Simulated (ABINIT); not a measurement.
# Quasiparticle gap of CsPbF3 (Pm-3m) in ABINIT, part 2 of 3

How does a plane-wave GW calculation on CsPbF3 (Pm-3m) run from the first input to the gap?

ABINIT 10.8.3; PBEsol and many-body steps on it, plane waves. Known limits of the many-body steps: not at the basis limit; screening head approximate; coarse k mesh.

So far. Step 2 (Ground state): The gap is direct, at (0.500, 0.500, 0.500).

## Step 3: Bands along the symmetry lines

Level of this step: DFT, PBEsol with spin-orbit coupling, plane waves, norm-conserving pseudopotentials (ABINIT).

Levels along a band path, at the cheap level, show where the edges lie and whether the meshes to come will hold them.

Contents of run.abi:

```
acell 3*1.0 Angstrom
rprim 
  4.774800000000 0.000000000000 0.000000000000
  0.000000000000 4.774800000000 0.000000000000
  0.000000000000 0.000000000000 4.774800000000
ntypat 3
znucl 55 82 9
natom 5
typat 1 2 3 3 3
xred 
  0.500000000000 0.500000000000 0.500000000000
  0.000000000000 0.000000000000 0.000000000000
  0.500000000000 0.000000000000 0.000000000000
  0.000000000000 0.500000000000 0.000000000000
  0.000000000000 0.000000000000 0.500000000000
pp_dirpath "pseudos"
pseudos "Cs.upf, Pb.upf, F.upf"
ecut 36
nspinor 2
iscf -2
irdden 1
kptopt 0
nkpt 26
kpt 
  0.00000000 0.00000000 0.00000000
  0.00000000 0.12500000 0.00000000
  0.00000000 0.25000000 0.00000000
  0.00000000 0.37500000 0.00000000
  0.00000000 0.50000000 0.00000000
  0.12500000 0.50000000 0.00000000
  0.25000000 0.50000000 0.00000000
  0.37500000 0.50000000 0.00000000
  0.50000000 0.50000000 0.00000000
  0.37500000 0.37500000 0.00000000
  0.25000000 0.25000000 0.00000000
  0.12500000 0.12500000 0.00000000
  0.00000000 0.00000000 0.00000000
  0.12500000 0.12500000 0.12500000
  0.25000000 0.25000000 0.25000000
  0.37500000 0.37500000 0.37500000
  0.50000000 0.50000000 0.50000000
  0.37500000 0.50000000 0.37500000
  0.25000000 0.50000000 0.25000000
  0.12500000 0.50000000 0.12500000
  0.00000000 0.50000000 0.00000000
  0.50000000 0.50000000 0.50000000
  0.50000000 0.50000000 0.37500000
  0.50000000 0.50000000 0.25000000
  0.50000000 0.50000000 0.12500000
  0.50000000 0.50000000 0.00000000
istwfk *1
nband 68
nbdbuf 6
tolwfr 1e-08
nstep 40
prtwf 0
prtvol 0
indata_prefix "in"
outdata_prefix "out"
tmpdata_prefix "tmp"
```

Started as:

```console
OMP_NUM_THREADS=1 mpirun -n 8 abinit run.abi > log
```

Numbers of over 12 decimals in the logs are rounded to 6 here.

What it wrote:

```text
.Version 10.8.3 of ABINIT. v10.8.2 released Aug 2026.

 Symmetries : space group Pm -3 m (#221); Bravais cP (primitive cubic)
[... echo of the input left out ...]
== DATASET  1 ==================================================================
-   mpi_nproc: 8, omp_nthreads: 1 (-1 if OMP is not activated)

--- !DatasetInfo
iteration_state: {dtset: 1, }
dimensions: {natom: 5, nkpt: 26, mband: 68, nsppol: 1, nspinor: 2, nspden: 1, mpw: 7624, }
cutoff_energies: {ecut:  36.0, pawecutdg:  -1.0, }
electrons: {nelect:   5.20000000E+01, charge:   0.00000000E+00, occopt:   1.00000000E+00, tsmear:   1.00000000E-02, }

 Real(R)+Recip(G) space primitive vectors, cartesian coordinates (Bohr,Bohr^-1):
 R(1)=  9.0230643  0.0000000  0.0000000  G(1)=  0.1108271  0.0000000  0.0000000
 R(2)=  0.0000000  9.0230643  0.0000000  G(2)=  0.0000000  0.1108271  0.0000000
 R(3)=  0.0000000  0.0000000  9.0230643  G(3)=  0.0000000  0.0000000  0.1108271
 Unit cell volume ucvol=  7.3461900E+02 bohr^3
 Angles (23,13,12)=  9.00000000E+01  9.00000000E+01  9.00000000E+01 degrees

 getcut: wavevector=  0.0000  0.0000  0.0000  ngfft=  50  50  50
         ecut(hartree)=     36.000   => boxcut(ratio)=   2.05163

--- Pseudopotential description ------------------------------------------------
- Cs Generated using ONCVPSP code by D. R. Hamann
- 55.00000   9.00000  180509                  znucl, zion, pspdat
12 -116133 3 -1 2384                          pspcod,pspxc,lmax,lloc,mmax
     nproj     2     4     4     2
     spin-orbit psp
        nprojso     4     4     4
  pspatm : epsatm=   22.12317220
         --- l  ekb(1:nproj) -->
             0    0.766533    6.213386
             1    6.294918    0.798812    0.024117    0.000128
             2    3.781903    0.916274    0.004041    0.000060
             3   -9.231504   -2.458610
  spin-orbit 1   -0.607116    0.409880    0.111045   -0.002249
  spin-orbit 2    0.151129   -0.067943    0.022411   -0.001632
  spin-orbit 3    0.009571    0.004890   -0.000260   -0.000079
 pspatm: atomic psp has been read  and splines computed

- Pb Generated using ONCVPSP code by D. R. Hamann
- 82.00000  22.00000  180509                  znucl, zion, pspdat
12 -116133 2 -1 1760                          pspcod,pspxc,lmax,lloc,mmax
     nproj     2     4     4     0
     spin-orbit psp
        nprojso     4     4     0
  pspatm : epsatm=   27.25424621
         --- l  ekb(1:nproj) -->
             0    2.130668   16.697763
             1    7.396435    1.291849    0.012601    0.004016
             2    3.403104    0.428771    0.001368    0.000153
  spin-orbit 1    1.480451   -0.577089    0.097468   -0.023225
  spin-orbit 2    0.180442   -0.057075    0.015757   -0.000838
 pspatm: atomic psp has been read  and splines computed

- F Generated using ONCVPSP code by D. R. Hamann
-  9.00000   7.00000  180509                  znucl, zion, pspdat
[...]
4.3940E-01  4.3955E-01
[...]
Non-SCF case, kpt   25 (  0.50000  0.50000  0.12500), residuals and eigenvalues=
[...]
4.6810E-01  4.6931E-01
 Non-SCF case, kpt   26 (  0.50000  0.50000  0.00000), residuals and eigenvalues=
[...]
3.0623E-01  3.0623E-01  3.5747E-01  3.5747E-01  3.6573E-01  3.6573E-01
  3.7336E-01  3.7336E-01  4.0139E-01  4.0139E-01  4.0238E-01  4.0238E-01
  4.6916E-01  4.7052E-01

--- !ResultsGS
iteration_state: {dtset: 1, }
comment   : Summary of ground state results
lattice_vectors:
- [  9.0230643,   0.0000000,   0.0000000, ]
- [  0.0000000,   9.0230643,   0.0000000, ]
- [  0.0000000,   0.0000000,   9.0230643, ]
lattice_lengths: [   9.02306,    9.02306,    9.02306, ]
lattice_angles: [ 90.000,  90.000,  90.000, ] # degrees, (23, 13, 12)
lattice_volume:   7.3461900E+02
convergence: {deltae:  0.000E+00, res2:  0.000E+00, residm:  9.995E-09, diffor:  0.000E+00, }
etotal    :  -3.07145298E+02
entropy   :   0.00000000E+00
fermie    :   1.56928104E-01
cartesian_stress_tensor: null
pressure_GPa: null
xred      :
- [  5.0000E-01,   5.0000E-01,   5.0000E-01, Cs]
- [  0.0000E+00,   0.0000E+00,   0.0000E+00, Pb]
- [  5.0000E-01,   0.0000E+00,   0.0000E+00,  F]
- [  0.0000E+00,   5.0000E-01,   0.0000E+00,  F]
- [  0.0000E+00,   0.0000E+00,   5.0000E-01,  F]
cartesian_forces: null
force_length_stats: {min: null, max: null, mean: null, }

 Integrated electronic density in atomic spheres:
 ------------------------------------------------
 Atom  Sphere_radius  Integrated_density
[...]
================================================================================

 ----iterations are completed or convergence reached----

 Mean square residual over all n,k,spin=   65.293E-10; max=  99.953E-10
 reduced coordinates (array xred) for    5 atoms
[...]
0.000000000000      0.500000000000      0.000000000000
       0.000000000000      0.000000000000      0.500000000000

 cartesian coordinates (angstrom) at end:
[...]
length scales=  1.889726125908  1.889726125908  1.889726125908 bohr
              =  1.000000000000  1.000000000000  1.000000000000 angstroms
 prteigrs : about to open file out_EIG
 Eigenvalues (hartree) for nkpt=  26  k points:
 kpt#   1, nband= 68, wtk=  1.00000, kpt=  0.0000  0.0000  0.0000 (reduced coord)
[...]
kpt#   2, nband= 68, wtk=  1.00000, kpt=  0.0000  0.1250  0.0000 (reduced coord)
[...]
kpt#   3, nband= 68, wtk=  1.00000, kpt=  0.0000  0.2500  0.0000 (reduced coord)
[...]
kpt#  25, nband= 68, wtk=  1.00000, kpt=  0.5000  0.5000  0.1250 (reduced coord)
[...]
0.41070    0.41070    0.46810    0.46931
 kpt#  26, nband= 68, wtk=  1.00000, kpt=  0.5000  0.5000  0.0000 (reduced coord)
[...]
0.02372    0.02372    0.12103    0.12103    0.25556    0.25556    0.30623    0.30623
   0.35747    0.35747    0.36573    0.36573    0.37336    0.37336    0.40139    0.40139
   0.40238    0.40238    0.46916    0.47052

== END DATASET(S) ==============================================================
================================================================================

 -outvars: echo values of variables after computation  --------
            nband          68
             nkpt          26
          spgroup         221
 [... the other variables as echoed above ...]

 Calculation completed.
```

It took 4 min on 8 MPI ranks of Arm Neoverse V1, shared host; peak memory 1.1 GiB; 32 min of CPU time.

This step gave:

| Item | Value |
| --- | --- |
| gap | 1.454 eV |
| k of the valence top | 0.5, 0.5, 0.5 |
| k of the conduction bottom | 0.5, 0.5, 0.5 |
| least direct gap | 1.454 eV |

The gap is 1.454 eV, as in the run before at this level.

Electronic bands along the path, in eV, zero at the top of the highest filled band:

| point | band 49 | band 50 | band 51 | band 52 | band 53 | band 54 | band 55 | band 56 |
| --- | --- | --- | --- | --- | --- | --- | --- | --- |
| Γ | -3.74 | -3.74 | -3.74 | -3.74 | 4.36 | 4.36 | 4.47 | 4.47 |
| halfway | -3.78 | -3.78 | -3.26 | -3.26 | 3.67 | 3.67 | 4.79 | 4.79 |
| X | -3.83 | -3.83 | -2.10 | -2.10 | 2.79 | 2.79 | 4.75 | 4.75 |
| halfway | -3.73 | -3.73 | -1.71 | -1.71 | 2.91 | 2.91 | 4.41 | 4.41 |
| M | -3.62 | -3.62 | -0.98 | -0.98 | 2.68 | 2.68 | 4.06 | 4.06 |
| halfway | -3.72 | -3.72 | -2.71 | -2.71 | 3.64 | 3.64 | 4.51 | 4.51 |
| Γ | -3.74 | -3.74 | -3.74 | -3.74 | 4.36 | 4.36 | 4.47 | 4.47 |
| halfway | -3.73 | -3.73 | -2.23 | -2.23 | 3.34 | 3.34 | 4.46 | 4.46 |
| R | -3.61 | -3.61 | 0.00 | 0.00 | 1.45 | 1.45 | 2.86 | 2.86 |
| halfway | -3.71 | -3.71 | -1.36 | -1.36 | 2.63 | 2.63 | 3.90 | 3.90 |
| X | -3.83 | -3.83 | -2.10 | -2.10 | 2.79 | 2.79 | 4.75 | 4.75 |
| jump to R | -3.61 | -3.61 | 0.00 | 0.00 | 1.45 | 1.45 | 2.86 | 2.86 |
| halfway | -3.62 | -3.62 | -0.67 | -0.67 | 2.13 | 2.13 | 3.38 | 3.38 |
| M | -3.62 | -3.62 | -0.98 | -0.98 | 2.68 | 2.68 | 4.06 | 4.06 |

## Step 4: Empty states on the mesh, 2×2×2 mesh, 172 bands

The sums over transitions need many empty states on a uniform mesh; this step solves for them.

Contents of run.abi:

```
acell 3*1.0 Angstrom
rprim 
  4.774800000000 0.000000000000 0.000000000000
  0.000000000000 4.774800000000 0.000000000000
  0.000000000000 0.000000000000 4.774800000000
ntypat 3
znucl 55 82 9
natom 5
typat 1 2 3 3 3
xred 
  0.500000000000 0.500000000000 0.500000000000
  0.000000000000 0.000000000000 0.000000000000
  0.500000000000 0.000000000000 0.000000000000
  0.000000000000 0.500000000000 0.000000000000
  0.000000000000 0.000000000000 0.500000000000
pp_dirpath "pseudos"
pseudos "Cs.upf, Pb.upf, F.upf"
ecut 36
nspinor 2
ngkpt 2 2 2
nshiftk 1
shiftk 0 0 0
kptopt 1
chksymbreak 0
iscf -2
irdden 1
istwfk *1
nband 172
nbdbuf 14
tolwfr 1e-09
nstep 60
prtvol 0
indata_prefix "in"
outdata_prefix "out"
tmpdata_prefix "tmp"
```

What it wrote:

```text
.Version 10.8.3 of ABINIT. v10.8.2 released Aug 2026.

 Symmetries : space group Pm -3 m (#221); Bravais cP (primitive cubic)
[... echo of the input left out ...]
== DATASET  1 ==================================================================
-   mpi_nproc: 8, omp_nthreads: 1 (-1 if OMP is not activated)
-    --> not optimal distribution: autoparal keyword recommended in input file <--

--- !DatasetInfo
iteration_state: {dtset: 1, }
dimensions: {natom: 5, nkpt: 4, mband: 172, nsppol: 1, nspinor: 2, nspden: 1, mpw: 7624, }
cutoff_energies: {ecut:  36.0, pawecutdg:  -1.0, }
electrons: {nelect:   5.20000000E+01, charge:   0.00000000E+00, occopt:   1.00000000E+00, tsmear:   1.00000000E-02, }

 Real(R)+Recip(G) space primitive vectors, cartesian coordinates (Bohr,Bohr^-1):
 R(1)=  9.0230643  0.0000000  0.0000000  G(1)=  0.1108271  0.0000000  0.0000000
 R(2)=  0.0000000  9.0230643  0.0000000  G(2)=  0.0000000  0.1108271  0.0000000
 R(3)=  0.0000000  0.0000000  9.0230643  G(3)=  0.0000000  0.0000000  0.1108271
 Unit cell volume ucvol=  7.3461900E+02 bohr^3
 Angles (23,13,12)=  9.00000000E+01  9.00000000E+01  9.00000000E+01 degrees

 getcut: wavevector=  0.0000  0.0000  0.0000  ngfft=  50  50  50
         ecut(hartree)=     36.000   => boxcut(ratio)=   2.05163

--- Pseudopotential description ------------------------------------------------
- Cs Generated using ONCVPSP code by D. R. Hamann
- 55.00000   9.00000  180509                  znucl, zion, pspdat
12 -116133 3 -1 2384                          pspcod,pspxc,lmax,lloc,mmax
     nproj     2     4     4     2
     spin-orbit psp
        nprojso     4     4     4
  pspatm : epsatm=   22.12317220
         --- l  ekb(1:nproj) -->
             0    0.766533    6.213386
             1    6.294918    0.798812    0.024117    0.000128
             2    3.781903    0.916274    0.004041    0.000060
             3   -9.231504   -2.458610
  spin-orbit 1   -0.607116    0.409880    0.111045   -0.002249
  spin-orbit 2    0.151129   -0.067943    0.022411   -0.001632
  spin-orbit 3    0.009571    0.004890   -0.000260   -0.000079
 pspatm: atomic psp has been read  and splines computed

- Pb Generated using ONCVPSP code by D. R. Hamann
- 82.00000  22.00000  180509                  znucl, zion, pspdat
12 -116133 2 -1 1760                          pspcod,pspxc,lmax,lloc,mmax
     nproj     2     4     4     0
     spin-orbit psp
        nprojso     4     4     0
  pspatm : epsatm=   27.25424621
         --- l  ekb(1:nproj) -->
             0    2.130668   16.697763
             1    7.396435    1.291849    0.012601    0.004016
             2    3.403104    0.428771    0.001368    0.000153
  spin-orbit 1    1.480451   -0.577089    0.097468   -0.023225
  spin-orbit 2    0.180442   -0.057075    0.015757   -0.000838
 pspatm: atomic psp has been read  and splines computed

- F Generated using ONCVPSP code by D. R. Hamann
[...]
4.32E-10  9.18E-10  4.69E-10  5.34E-10  1.66E-10  2.53E-10  7.50E-10  9.69E-10
  3.14E-10  5.04E-10  1.81E-10  2.73E-10  3.60E-10  6.07E-10  1.45E-10  9.69E-10
  3.61E-10  4.61E-10  6.57E-10  9.17E-10  6.64E-10  8.92E-10  1.74E-10  3.20E-10
[...]
6.99E-05  8.90E-05  6.19E-06  6.30E-05
 -4.9301E+00 -4.9301E+00 -3.4036E+00 -3.4036E+00 -2.5801E+00 -2.5801E+00
 -2.5801E+00 -2.5801E+00 -6.7797E-01 -6.7797E-01 -6.7073E-01 -6.7073E-01
 -6.7073E-01 -6.7073E-01 -6.2042E-01 -6.2042E-01 -4.8112E-01 -4.8112E-01
[...]
1.2807E+00  1.2807E+00  1.2807E+00  1.2807E+00  1.2949E+00  1.2949E+00
  1.2949E+00  1.2949E+00  1.3425E+00  1.3426E+00  1.3427E+00  1.3428E+00
  1.3438E+00  1.3442E+00  1.3487E+00  1.3492E+00
 prteigrs : prtvol=0 or 1, do not print more k-points.

--- !ResultsGS
iteration_state: {dtset: 1, }
comment   : Summary of ground state results
lattice_vectors:
- [  9.0230643,   0.0000000,   0.0000000, ]
- [  0.0000000,   9.0230643,   0.0000000, ]
- [  0.0000000,   0.0000000,   9.0230643, ]
lattice_lengths: [   9.02306,    9.02306,    9.02306, ]
lattice_angles: [ 90.000,  90.000,  90.000, ] # degrees, (23, 13, 12)
lattice_volume:   7.3461900E+02
convergence: {deltae:  0.000E+00, res2:  0.000E+00, residm:  9.848E-10, diffor:  0.000E+00, }
etotal    :  -3.07145298E+02
entropy   :   0.00000000E+00
fermie    :   1.56928104E-01
cartesian_stress_tensor: null
pressure_GPa: null
xred      :
- [  5.0000E-01,   5.0000E-01,   5.0000E-01, Cs]
- [  0.0000E+00,   0.0000E+00,   0.0000E+00, Pb]
- [  5.0000E-01,   0.0000E+00,   0.0000E+00,  F]
- [  0.0000E+00,   5.0000E-01,   0.0000E+00,  F]
- [  0.0000E+00,   0.0000E+00,   5.0000E-01,  F]
cartesian_forces: null
force_length_stats: {min: null, max: null, mean: null, }

 Integrated electronic density in atomic spheres:
 ------------------------------------------------
 Atom  Sphere_radius  Integrated_density
[...]
================================================================================

 ----iterations are completed or convergence reached----

 Mean square residual over all n,k,spin=   49.099E-11; max=  98.482E-11
 reduced coordinates (array xred) for    5 atoms
[...]
0.000000000000      0.500000000000      0.000000000000
       0.000000000000      0.000000000000      0.500000000000

 cartesian coordinates (angstrom) at end:
    1      2.387400     2.387400     2.387400
[...]
5      0.000000     0.000000     2.387400
 length scales=  1.889726125908  1.889726125908  1.889726125908 bohr
              =  1.000000000000  1.000000000000  1.000000000000 angstroms
 prteigrs : about to open file out_EIG
 Eigenvalues (hartree) for nkpt=   4  k points:
 kpt#   1, nband=172, wtk=  0.12500, kpt=  0.0000  0.0000  0.0000 (reduced coord)
[...]
1.22200    1.22200    1.24672    1.24672    1.28067    1.28067    1.28067    1.28067
   1.29495    1.29495    1.29495    1.29495    1.34255    1.34262    1.34270    1.34283
   1.34378    1.34422    1.34866    1.34916
 prteigrs : prtvol=0 or 1, do not print more k-points.

== END DATASET(S) ==============================================================
================================================================================

 -outvars: echo values of variables after computation  --------
            nband         172
             nkpt           4
          spgroup         221
 [... the other variables as echoed above ...]

 Calculation completed.
```

It took 3 min on 8 MPI ranks; peak memory 0.76 GiB.

Numbers from this step:

* gap: 1.454 eV
* k of the valence top: 0.5, 0.5, 0.5
* k of the conduction bottom: 0.5, 0.5, 0.5
* least direct gap: 1.454 eV
* k points computed: 4
* lowest point of the top converged band, above the valence top: 29.28 eV

On this mesh the gap is 1.454 eV.

## Step 5: Screening, 2×2×2 mesh, 158 bands, screening to 98 eV

The RPA dielectric matrix is built and inverted for each q.

This step: RPA screening on PBEsol with spin-orbit coupling, plane waves, norm-conserving pseudopotentials.

Edit run.abi of step 4 so:

```diff
@@ -24,10 +24,11 @@
 chksymbreak 0
-iscf -2
-irdden 1
 istwfk *1
-nband 172
-nbdbuf 14
-tolwfr 1e-09
-nstep 60
-prtvol 0
+occopt 1
+irdwfk 1
+optdriver 3
+nband 158
+ecuteps 3.6
+inclvkb 0
+awtr 1
+symchi 1
 indata_prefix "in"
```

What it wrote:

```text
.Version 10.8.3 of ABINIT. v10.8.2 released Aug 2026.

 Symmetries : space group Pm -3 m (#221); Bravais cP (primitive cubic)
[... echo of the input left out ...]
== DATASET  1 ==================================================================
-   mpi_nproc: 8, omp_nthreads: 1 (-1 if OMP is not activated)

--- !DatasetInfo
iteration_state: {dtset: 1, }
dimensions: {natom: 5, nkpt: 4, mband: 158, nsppol: 1, nspinor: 2, nspden: 1, mpw: 7624, }
cutoff_energies: {ecut:  36.0, pawecutdg:  -1.0, }
electrons: {nelect:   5.20000000E+01, charge:   0.00000000E+00, occopt:   1.00000000E+00, tsmear:   1.00000000E-02, }

 SCREENING: Calculation of the susceptibility and dielectric matrices

 Based on a program developped by R.W. Godby, V. Olevano, G. Onida, and L. Reining.
 Incorporated in ABINIT by V. Olevano, G.-M. Rignanese, and M. Torrent.
.Using double precision arithmetic ; gwpc =  8

[... cell and pseudopotentials left out ...]
--------------------------------------------------------------------------------

 ==== K-mesh for the wavefunctions ====
 Number of points in the irreducible wedge :     4
[... list of points left out ...]
 Together with 48 symmetry operations and time-reversal symmetry
 yields     8 points in the full Brillouin Zone.

 ==== Q-mesh for the screening function ====
 Number of points in the irreducible wedge :     4
[... list of points left out ...]
 Together with 48 symmetry operations and time-reversal symmetry
 yields     8 points in the full Brillouin Zone.

 setmesh: FFT mesh size selected  =    32x   32x   32
          total number of points  =        32768

 vcoul_init : cutoff-mode = AUXILIARY_FUNCTION
 q-points for optical limit:   1
     1)      0.000010    0.000020    0.000030

- screening: taking advantage of time-reversal symmetry
- Maximum band index for partially occupied states nbvw = 52
- Remaining bands to be divided among processors   nbcw = 106
- Number of bands treated by each node ~13

 Number of electrons calculated from density =   52.0000; Expected =   52.0000
 average of density, n =  0.070785
 r_s =    1.4997
 omega_plasma =   25.6641 [eV]

 calculating chi0 at frequencies [eV] :
  1    0.000000E+00    0.000000E+00
  2    0.000000E+00    2.566411E+01

--------------------------------------------------------------------------------
  q-point number  1        q = ( 0.000000, 0.000000, 0.000000) [r.l.u.]
--------------------------------------------------------------------------------
[... chi0 elements left out ...]
 For q-point:  0.000010 0.000020 0.000030
  dielectric constant =   7.6179
  dielectric constant without local fields =   8.5717

  Average fulfillment of the sum rule on Im[epsilon] for q-point    1 :     33.83  [%]
[... wings left out ...]
  q-point number  2        q = ( 0.500000, 0.000000, 0.000000) [r.l.u.]
--------------------------------------------------------------------------------
[... chi0 elements left out ...]
  Average fulfillment of the sum rule on Im[epsilon] for q-point    2 :     42.97  [%]

 [... 2 further q-points ...]
```

It took 23 s on 8 MPI ranks; peak memory 3.2 GiB; 3 min of CPU time.

This step gave:

| Item | Value |
| --- | --- |
| ε∞ with local fields, on this mesh, along the program's q direction | 7.618 |
| the same without local fields | 8.572 |
| plasma frequency | 25.66 eV |
| plane waves in the screening matrix | 251 |

Local fields lower ε∞ by 11 %. On a Γ-centred mesh this coarse the value itself is usually too large, while a short band sum pulls it down.

[end of part 2 of 3]

[Paths, hosts, dates, memory and timing lines, banners, echoed tables and standing remarks are left out of the program output.]

[Logs are printed without paths, hosts, clocks, repeated set-up lines and the standing remarks that a program may print on its own settings, such as how far it seeks lower states.]

[Runs of the session that timed out or met a known fault of the program may be left out.]

[Hosts, paths, dates, database ids (printed as entryN), source tags and the programs' standing remarks are cut or masked in the printed files.]

[G0W0 gaps are taken among the corrected bands and points alone; a level outside them can change the order at an edge.]

[Where the unnamed code stands beside ABINIT at settings called matched, ABINIT's density can come from a denser mesh and the files from another edition; pairs whose starting gaps differed by over 0.03 eV were left out, so agreement reads better than it is.]
